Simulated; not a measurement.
**How fast states decay through Ga2S3**

Wanted: the complex bands of Ga2S3 across its gap.

Method: PBE DFT, plane waves, PAW files, in the first sound run; inputs show where later runs differ.

Report form: the programs' logs are mostly left out.

**1. Starting point**

Symmetry: Imm2, No. 44, orthorhombic system. The conventional cell has a = 3.673 Å, b = 11.141 Å, c = 5.346 Å, α = 90.00°, β = 90.00°, γ = 90.00°. Nearest to Ga lie 4 S at 2.20 to 2.32 Å. Nearest to S lie 3 Ga at 2.32 Å. Nearest to S lie 2 Ga at 2.20 Å. Farther neighbours and most contacts between anions are not listed.

**2. Band edges**

The energy window and the wavevectors of the next steps follow from the band edges, so these are searched first, off the mesh as well.

The input, input.yaml:

```yaml
crystal:
  lattice:
    - [-1.83633776, 5.57061928, 2.67305246]
    - [1.83633776, -5.57061928, 2.67305246]
    - [1.83633776, 5.57061928, -2.67305246]
  atoms:
    - { symbol: Ga, position: [0.16642079, 0.00736566, 0.15905513] }
    - { symbol: Ga, position: [0.84831053, 0.00736566, 0.84094487] }
    - { symbol: S, position: [0.90747666, 0.24172383, 0.66575283] }
    - { symbol: S, position: [0.575971, 0.24172383, 0.33424717] }
    - { symbol: S, position: [0.25182003, 0.25182003, 0.0] }
kpoints:
  mp_grid: { grid: [7, 7, 7] }
  band_path: { path: [VBM, CBM], npoints: 30 }
scf:
  occupations: { method: fixed }
hamiltonian:
  xc: pbe
output:
  eigenvalues: true
```

Command:

```console
> dft run input.yaml --threads 2 --pin off --max-ram 4096MiB --backend cpu --events-out ev --progress --plain --runs-dir out
```

Run time: 29 s. Hardware: 2 threads of Intel Xeon Platinum 8488C (Sapphire Rapids), shared host; peak memory 0.46 GiB.

Numbers from this step:

```
free energy         : -10275.5261 eV
Fermi energy        : 5.736 eV
gap on the k-mesh   : 1.493 eV
gap on path         : 1.487 eV, by band count; negative where bands overlap
direct gap on path  : 1.614 eV
edge places on path : 0, 2.151 1/A along the path
```

Electronic bands along the path, in eV, zero at the Fermi level (highest filled level under fixed occupations); v1 is the highest filled band, c1 the lowest empty one:

```tsv
point	v4	v3	v2	v1	c1	c2	c3	c4
VBM	-2.18	-2.00	-1.95	0.01	2.22	2.42	2.50	4.88
halfway	-2.59	-2.34	-1.75	-1.31	2.57	3.19	4.60	4.90
CBM	-2.20	-1.09	-1.01	-0.12	1.49	2.62	4.16	5.16
```

The searched edges give 1.49 eV, against 1.49 eV on the mesh.

**3. Decaying states in the gap**

This step: PBE DFT, plane waves, PAW files; complex bands by layer matching along the plane's normal.

The same crystal is laid in a cell whose first two vectors span the (010) plane (indices of the standard conventional cell, whose axes can be ordered otherwise than in the bulk input). At fixed energy and wavevector in the plane the solver finds all kz, real and complex. A few wavevectors are listed, (0, 0) and (0.5, 0) in units of the plane's reciprocal vectors; the slowest state needn't be among them.

The input, input.yaml:

```yaml
crystal:
  lattice:
    - [5.34610492, 0.0, 0.0]
    - [0.0, 3.67267552, 0.0]
    - [2.67305246, 1.83633776, 5.57061928]
  atoms:
    - { symbol: Ga, position: [0.83357921, 0.84094487, 0.31811026] }
    - { symbol: Ga, position: [0.15168947, 0.15905513, 0.68188974] }
    - { symbol: S, position: [0.09252334, 0.33424717, 0.33150566] }
    - { symbol: S, position: [0.424029, 0.66575283, 0.66849434] }
    - { symbol: S, position: [0.74817997, 0.0, 0.0] }
kpoints:
  mp_grid: { grid: [7, 7, 7] }
scf:
  occupations: { method: fixed }
hamiltonian:
  xc: pbe
output:
  eigenvalues: true
  transmission:
    leads: [[0, 0]]
    kpoints: [[0.0, 0.0], [0.5, 0.0]]
    e_range: [-1.0, 2.49]
    de: 0.06
```

Run time: 39 s. Hardware: 2 threads; peak memory 0.57 GiB; 39 s of CPU time.

This step gave:

```yaml
level_to_which_the_leads_are_filled: 0.7467 eV from the Fermi level
decay_constant_at_the_filling_level_zone_centre: 0.1853 Å⁻¹
decay_constant_at_the_filling_level_slowest_listed_point: 0.1853 Å⁻¹
```

K parallel (0, 0); values up to 1.5 1/Å, a degenerate pair printed once or twice; energies at which all values exceed this have no row. The Im kz of the slowest decaying states by energy, zero at the highest filled level on the SCF mesh:

```tsv
energy (eV)	decay 1 (Å⁻¹)	decay 2 (Å⁻¹)	decay 3 (Å⁻¹)	decay 4 (Å⁻¹)
-1.0000	0.0377	0.0653	0.275	0.653
-0.7600	0.126	0.232	0.282	0.660
-0.5200	0.158	0.286	0.326	0.540
-0.2200	0.181	0.288	0.303	0.420
0.0200	0.110	0.191	0.286	0.493
0.2600	0.196	0.282	0.382	0.583
0.5000	0.194	0.275	0.465	0.701
0.7400	0.185	0.267	0.512	0.692
0.9800	0.168	0.255	0.543	0.680
1.2200	0.134	0.241	0.564	0.664
1.5200	0.218	0.582	0.635	0.679
1.7600	0.193	0.591	0.603	0.623
2.0000	0.159	0.535	0.596	0.604
2.2400	0.0570	0.346	0.445	0.597
```

K parallel (0.5, 0); values up to 1.5 1/Å, a degenerate pair printed once or twice; energies at which all values exceed this have no row. Table of Im kz of the slowest decaying states by energy, zero at the highest filled level on the SCF mesh:

```tsv
energy (eV)	decay 1 (Å⁻¹)	decay 2 (Å⁻¹)	decay 3 (Å⁻¹)	decay 4 (Å⁻¹)
-1.00	0.321	0.386	0.635	1.35
-0.82	0.326	0.411	0.616	1.33
-0.64	0.329	0.428	0.586	1.31
-0.46	0.331	0.440	0.536	1.29
-0.28	0.332	0.395	0.447	1.27
-0.16	0.332	0.432	0.449	1.26
0.02	0.332	0.450	0.542	1.24
0.20	0.330	0.448	0.587	1.21
0.38	0.327	0.442	0.614	1.19
0.56	0.324	0.434	0.632	1.17
0.74	0.319	0.423	0.645	1.15
0.92	0.313	0.408	0.653	1.12
1.10	0.307	0.389	0.659	1.10
1.28	0.299	0.364	0.662	1.07
1.46	0.291	0.331	0.663	1.05
1.64	0.283	0.286	0.662	1.02
1.76	0.241	0.279	0.661	1.00
1.94	0.113	0.277	0.658	0.973
2.12	0.0114	0.284	0.653	0.942
2.30	0.0839	0.297	0.647	0.910
2.48	0.305	0.640	0.875	-
```

At the listed wavevectors the last open channel is at -0.04 eV and the next at +1.52 eV on the grid. At +0.74 eV, the grid energy nearest the filling level (the middle of the gap on the SCF mesh), the slowest state at the listed wavevectors decays with κ = 0.185 Å⁻¹, its amplitude falling by e over 5.4 Å. Through 1 nm of this crystal that state's transmission falls by exp(−2 × 0.185 Å⁻¹ × 10 Å) = 0.025.

**4. Decay over the two-dimensional zone**

The listed points could miss the slowest state, so one energy near mid-gap is solved on a mesh of 8×12.

Edit input.yaml of step 3 so:

```diff
@@ -19,6 +19,2 @@
   eigenvalues: true
-  transmission:
-    leads: [[0, 0]]
-    kpoints: [[0.0, 0.0], [0.5, 0.0]]
-    e_range: [-1.0, 2.49]
-    de: 0.06
+  transmission: { leads: [[0, 0]], kmesh: [8, 12], e_range: [0.74, 0.75], de: 0.05 }
```

The job ended after 44 s (2 threads; peak memory 0.62 GiB; 46 s of CPU time).

Numbers from this step:

| Item | Value |
| --- | --- |
| least decay constant on the mesh | 0.1853 Å⁻¹ |

Slowest decay constant (1/Å; 0 where a channel is open) over k1 and k2. At 0.7400 eV from the Fermi level.

Values, 12 rows by 8 columns:
```
0.271 0.262 0.281 0.301 0.305 0.301 0.281 0.262
0.301 0.272 0.269 0.289 0.299 0.289 0.269 0.272
0.324 0.302 0.274 0.275 0.282 0.275 0.274 0.302
0.329 0.315 0.297 0.264 0.257 0.264 0.297 0.315
0.323 0.306 0.293 0.258 0.219 0.258 0.293 0.306
0.319 0.297 0.296 0.253 0.185 0.253 0.296 0.297
0.323 0.306 0.293 0.258 0.219 0.258 0.293 0.306
0.329 0.315 0.297 0.264 0.257 0.264 0.297 0.315
0.324 0.302 0.274 0.275 0.282 0.275 0.274 0.302
0.301 0.272 0.269 0.289 0.299 0.289 0.269 0.272
0.271 0.262 0.281 0.301 0.305 0.301 0.281 0.262
0.257 0.275 0.298 0.307 0.310 0.307 0.298 0.275
```
Columns: k1 (b1) from -0.5 to 0.375; rows upwards: k2 (b2) from -0.5 to 0.417.

The least value on the mesh is 0.185 Å⁻¹ at +0.74 eV. At that energy the listed points give about 0.185 Å⁻¹ by interpolation, so the mesh holds no clearly slower state.

**5. Band edges under strain, strain -0.01**

This step: PBE DFT, plane waves, PAW files.

The edges again under strain -0.01, with the ions at fixed fractions.

Edit input.yaml of step 4 so:

```diff
@@ -4,3 +4,3 @@
     - [0.0, 3.67267552, 0.0]
-    - [2.67305246, 1.83633776, 5.57061928]
+    - [2.67305246, 1.83633776, 5.5149130872]
   atoms:
@@ -13,2 +13,3 @@
   mp_grid: { grid: [7, 7, 7] }
+  band_path: { path: [VBM, CBM], npoints: 30 }
 scf:
@@ -19,2 +20 @@
   eigenvalues: true
-  transmission: { leads: [[0, 0]], kmesh: [8, 12], e_range: [0.74, 0.75], de: 0.05 }
```

Run time: 25 s. Hardware: 2 threads; peak memory 0.44 GiB; 29 s of CPU time.

This step gave:

```
free energy         : -10275.5020 eV
Fermi energy        : 5.811 eV
gap on the k-mesh   : 1.572 eV
gap on path         : 1.565 eV, by band count; negative where bands overlap
direct gap on path  : 1.703 eV
edge places on path : 0, 0.5697 1/A along the path
```

Electronic bands along the path, in eV, zero at the Fermi level (highest filled level under fixed occupations); v1 is the highest filled band, c1 the lowest empty one:

```tsv
point	v4	v3	v2	v1	c1	c2	c3	c4
VBM	-2.19	-1.93	-1.90	0.01	2.23	2.46	2.64	4.88
halfway	-2.02	-1.99	-1.31	-0.06	2.07	2.49	3.75	5.02
CBM	-2.17	-1.01	-0.98	-0.13	1.57	2.66	4.24	5.16
```

The searched edges give 1.56 eV, against 1.57 eV on the mesh.

**6. Complex bands under strain, strain -0.01**

This step: PBE DFT, plane waves, PAW files; complex bands by layer matching along the plane's normal.

The complex bands of the strained cell.

Edit input.yaml of step 5 so:

```diff
@@ -13,3 +13,2 @@
   mp_grid: { grid: [7, 7, 7] }
-  band_path: { path: [VBM, CBM], npoints: 30 }
 scf:
@@ -20 +19,6 @@
   eigenvalues: true
+  transmission:
+    leads: [[0, 0]]
+    kpoints: [[0.0, 0.0], [0.5, 0.0]]
+    e_range: [-1.0, 2.56]
+    de: 0.06
```

It took 32 s on 2 threads; peak memory 0.62 GiB.

This step gave:

```
level to which the leads are filled                       : 0.7861 eV from the Fermi level
decay constant at the filling level, zone centre          : 0.1875 Å⁻¹
decay constant at the filling level, slowest listed point : 0.1875 Å⁻¹
```

K parallel (0, 0); values up to 1.5 1/Å, a degenerate pair printed once or twice; energies at which all values exceed this have no row. Im kz of the slowest decaying states against energy, zero at the highest filled level on the SCF mesh:

```tsv
energy (eV)	decay 1 (Å⁻¹)	decay 2 (Å⁻¹)	decay 3 (Å⁻¹)	decay 4 (Å⁻¹)
-1.0000	0.0248	0.268	0.635	0.754
-0.7600	0.112	0.222	0.277	0.650
-0.5200	0.149	0.282	0.323	0.528
-0.2200	0.176	0.284	0.285	0.424
0.0200	0.104	0.189	0.284	0.503
0.2600	0.195	0.281	0.374	0.612
0.5000	0.196	0.276	0.457	0.695
0.7400	0.190	0.268	0.505	0.687
0.9800	0.176	0.258	0.537	0.675
1.2200	0.149	0.245	0.558	0.659
1.5200	0.0655	0.225	0.577	0.631
1.7600	0.202	0.586	0.597	0.627
2.0000	0.171	0.526	0.592	0.620
2.2400	0.0308	0.343	0.444	0.594
2.4800	0.0401	0.334	0.593	0.699
```

K parallel (0.5, 0); values up to 1.5 1/Å, a degenerate pair printed once or twice; energies at which all values exceed this have no row. Table of Im kz of the slowest decaying states by energy, zero at the highest filled level on the SCF mesh:

```tsv
energy (eV)	decay 1 (Å⁻¹)	decay 2 (Å⁻¹)	decay 3 (Å⁻¹)	decay 4 (Å⁻¹)
-1.0000	0.307	0.383	0.622	1.34
-0.7600	0.315	0.415	0.594	1.32
-0.5200	0.321	0.434	0.542	1.29
-0.2200	0.316	0.325	0.446	1.26
0.0200	0.326	0.449	0.535	1.23
0.2600	0.324	0.446	0.59	1.20
0.5000	0.321	0.437	0.620	1.17
0.7400	0.317	0.424	0.638	1.14
0.9800	0.310	0.404	0.649	1.11
1.2200	0.302	0.377	0.655	1.08
1.5200	0.29	0.326	0.657	1.03
1.7600	0.260	0.281	0.655	0.996
2.0000	0.103	0.276	0.651	0.957
2.2400	0.0754	0.287	0.644	0.915
2.4800	0.0363	0.300	0.635	0.869
```

At the listed wavevectors the last open channel is at -0.04 eV and the next at +1.58 eV on the grid. At +0.80 eV, the grid energy nearest the filling level (the middle of the gap on the SCF mesh), the slowest state at the listed wavevectors decays with κ = 0.188 Å⁻¹, its amplitude falling by e over 5.3 Å; the first such run, plane (010), gave 0.185 Å⁻¹.

**7. Band edges under strain, k-mesh 6×6×6, strain 0.01**

This step: PBE DFT, plane waves, PAW files.

The edges again under strain +0.01, with the ions at fixed fractions.

Edit input.yaml of step 6 so:

```diff
@@ -4,3 +4,3 @@
     - [0.0, 3.67267552, 0.0]
-    - [2.67305246, 1.83633776, 5.5149130872]
+    - [2.67305246, 1.83633776, 5.6263254728]
   atoms:
@@ -12,3 +12,4 @@
 kpoints:
-  mp_grid: { grid: [7, 7, 7] }
+  mp_grid: { grid: [6, 6, 6] }
+  band_path: { path: [VBM, CBM], npoints: 30 }
 scf:
@@ -19,6 +20 @@
   eigenvalues: true
-  transmission:
-    leads: [[0, 0]]
-    kpoints: [[0.0, 0.0], [0.5, 0.0]]
-    e_range: [-1.0, 2.56]
-    de: 0.06
```

Wall time 22 s (2 threads); peak memory 0.43 GiB.

This step gave:

```yaml
free_energy: -10275.5366 eV
fermi_energy: 5.670 eV
gap_on_the_k_mesh: 1.406 eV
gap_on_path: 1.406 eV, by band count; negative where bands overlap
direct_gap_on_path: 1.523 eV
edge_places_on_path: 0, 0.5584 1/A along the path
```

Electronic bands along the path, in eV, zero at the Fermi level (highest filled level under fixed occupations); v1 is the highest filled band, c1 the lowest empty one:

```tsv
point	v4	v3	v2	v1	c1	c2	c3	c4
VBM	-2.19	-2.07	-2.00	0.00	2.20	2.36	2.37	4.88
halfway	-2.11	-2.07	-1.38	-0.06	1.94	2.43	3.45	4.97
CBM	-2.24	-1.16	-1.04	-0.12	1.41	2.58	4.08	5.07
```

The searched edges give 1.41 eV, as on the mesh.

For the gap on the k-mesh, step 5 gave 1.57 eV; this run, with strain 0.01 and k-mesh 6×6×6, gives 1.41 eV.

**8. Complex bands under strain, k-mesh 6×6×6, strain 0.01**

This step: PBE DFT, plane waves, PAW files; complex bands by layer matching along the plane's normal.

Edit input.yaml of step 7 so:

```diff
@@ -13,3 +13,2 @@
   mp_grid: { grid: [6, 6, 6] }
-  band_path: { path: [VBM, CBM], npoints: 30 }
 scf:
@@ -20 +19,6 @@
   eigenvalues: true
+  transmission:
+    leads: [[0, 0]]
+    kpoints: [[0.0, 0.0], [0.5, 0.0]]
+    e_range: [-1.0, 2.41]
+    de: 0.06
```

Run time: 26 s. Hardware: 2 threads; peak memory 0.61 GiB.

This step gave:

| Item | Value |
| --- | --- |
| level to which the leads are filled | 0.7028 eV from the Fermi level |
| decay constant at the filling level, zone centre | 0.1825 Å⁻¹ |
| decay constant at the filling level, slowest listed point | 0.1825 Å⁻¹ |

K parallel (0, 0); values up to 1.5 1/Å, a degenerate pair printed once or twice; energies at which all values exceed this have no row. Table of Im kz of the slowest decaying states by energy, zero at the highest filled level on the SCF mesh:

```tsv
energy (eV)	decay 1 (Å⁻¹)	decay 2 (Å⁻¹)	decay 3 (Å⁻¹)	decay 4 (Å⁻¹)
-1.00	0.0928	0.282	0.673	0.769
-0.88	0.120	0.184	0.285	0.708
-0.76	0.139	0.243	0.287	0.667
-0.58	0.160	0.290	0.311	0.581
-0.46	0.170	0.290	0.350	0.514
-0.34	0.178	0.290	0.385	0.432
-0.22	0.185	0.290	0.314	0.420
-0.04	0.192	0.288	0.470	0.854
0.02	0.138	0.193	0.287	0.487
0.08	0.194	0.255	0.286	0.505
0.20	0.195	0.283	0.360	0.544
0.32	0.194	0.280	0.419	0.592
0.50	0.191	0.274	0.474	0.706
0.62	0.186	0.269	0.500	0.702
0.74	0.179	0.264	0.520	0.697
0.86	0.169	0.258	0.537	0.691
1.04	0.148	0.247	0.556	0.681
1.16	0.127	0.239	0.566	0.672
1.28	0.0953	0.230	0.575	0.663
1.40	0.0210	0.220	0.582	0.652
1.58	0.203	0.590	0.632	0.662
1.70	0.190	0.594	0.616	0.632
1.82	0.174	0.597	0.597	0.601
1.94	0.155	0.571	0.573	0.599
2.12	0.112	0.436	0.493	0.600
2.24	0.0591	0.351	0.441	0.600
2.36	0.363	0.599	0.692	0.822
```

K parallel (0.5, 0); values up to 1.5 1/Å, a degenerate pair printed once or twice; energies at which all values exceed this have no row. The Im kz of the slowest decaying states by energy, zero at the highest filled level on the SCF mesh:

```tsv
energy (eV)	decay 1 (Å⁻¹)	decay 2 (Å⁻¹)	decay 3 (Å⁻¹)	decay 4 (Å⁻¹)
-1.000	0.334	0.390	0.647	1.35
-0.820	0.337	0.415	0.628	1.33
-0.580	0.339	0.435	0.585	1.31
-0.400	0.340	0.445	0.522	1.29
-0.220	0.249	0.339	0.450	1.27
0.020	0.337	0.451	0.551	1.24
0.200	0.334	0.448	0.596	1.22
0.380	0.331	0.442	0.622	1.20
0.620	0.324	0.430	0.430	0.645
0.800	0.318	0.416	0.655	1.14
0.980	0.312	0.399	0.663	1.12
1.220	0.301	0.368	0.668	1.09
1.400	0.292	0.335	0.669	1.06
1.580	0.284	0.289	0.669	1.03
1.820	0.174	0.276	0.666	0.996
2.000	0.282	0.662	0.967	-
2.180	0.0854	0.296	0.657	0.936
```

At the listed wavevectors the last open channel is at -0.04 eV and the next at +1.46 eV on the grid. At +0.68 eV, the grid energy nearest the filling level (the middle of the gap on the SCF mesh), the slowest state at the listed wavevectors decays with κ = 0.182 Å⁻¹, its amplitude falling by e over 5.5 Å; the first such run, plane (010), gave 0.185 Å⁻¹.

**9. A repeat with changed settings**

This step: PBE DFT, plane waves, PAW files; complex bands by layer matching along the plane's normal; changed: output.transmission.leads = [[0, 2], [1, 4]], scf.max_iter = 100.

This run repeats an earlier one, its twin (the complex run, plane (010)), with two settings changed (output.transmission.leads, scf.max_iter; files written aside). The setting was drawn as a possible misstep, on purpose. Where the input is shown as a difference, that is against the step before, not the twin.

Edit input.yaml of step 8 so:

```diff
@@ -4,3 +4,3 @@
     - [0.0, 3.67267552, 0.0]
-    - [2.67305246, 1.83633776, 5.6263254728]
+    - [2.67305246, 1.83633776, 5.57061928]
   atoms:
@@ -12,5 +12,6 @@
 kpoints:
-  mp_grid: { grid: [6, 6, 6] }
+  mp_grid: { grid: [7, 7, 7] }
 scf:
   occupations: { method: fixed }
+  max_iter: 100
 hamiltonian:
@@ -20,5 +21,5 @@
   transmission:
-    leads: [[0, 0]]
+    leads: [[0, 2], [1, 4]]
     kpoints: [[0.0, 0.0], [0.5, 0.0]]
-    e_range: [-1.0, 2.41]
+    e_range: [-1.0, 2.49]
     de: 0.06
```

Run time: 0.06 s. Hardware: 2 threads; peak memory 0.12 GiB.

The input was rejected at the start.

The program's message: “Error: inconsistent input (output.transmission.leads, crystal): the sites of the lead [0, 2] differ in their species, or no multiple of their step up to half the cell repeats the moments and Hubbard p …”

The change that led to it: output.transmission.leads = [[0, 2], [1, 4]].

**10. Results**

* band gap: 1.49 eV
* least decay constant at mid-gap, normal to (010): 0.185 Å⁻¹
* least decay constant on a mesh, normal to (010): 0.185 Å⁻¹
* least decay constant, strain -0.01: 0.188 Å⁻¹
* least decay constant, strain +0.01: 0.182 Å⁻¹

With PBE, the slowest decay at the wavevectors tried is κ = 0.185 Å⁻¹, normal to (010). Through such a film the transmission near mid-gap falls as exp(−2κd), a factor of ten every 6.2 Å. A free electron under a barrier of half the gap would need a mass of 0.18 mₑ to decay at this rate. A semilocal functional narrows gaps, so real decay constants are likely larger.

[Logs are printed without paths, hosts, clocks, repeated set-up lines and the standing remarks that a program may print on its own settings, such as how far it seeks lower states.]

[Hosts, paths, dates, database ids (printed as entryN), source tags and the programs' standing remarks are cut or masked in the printed files.]
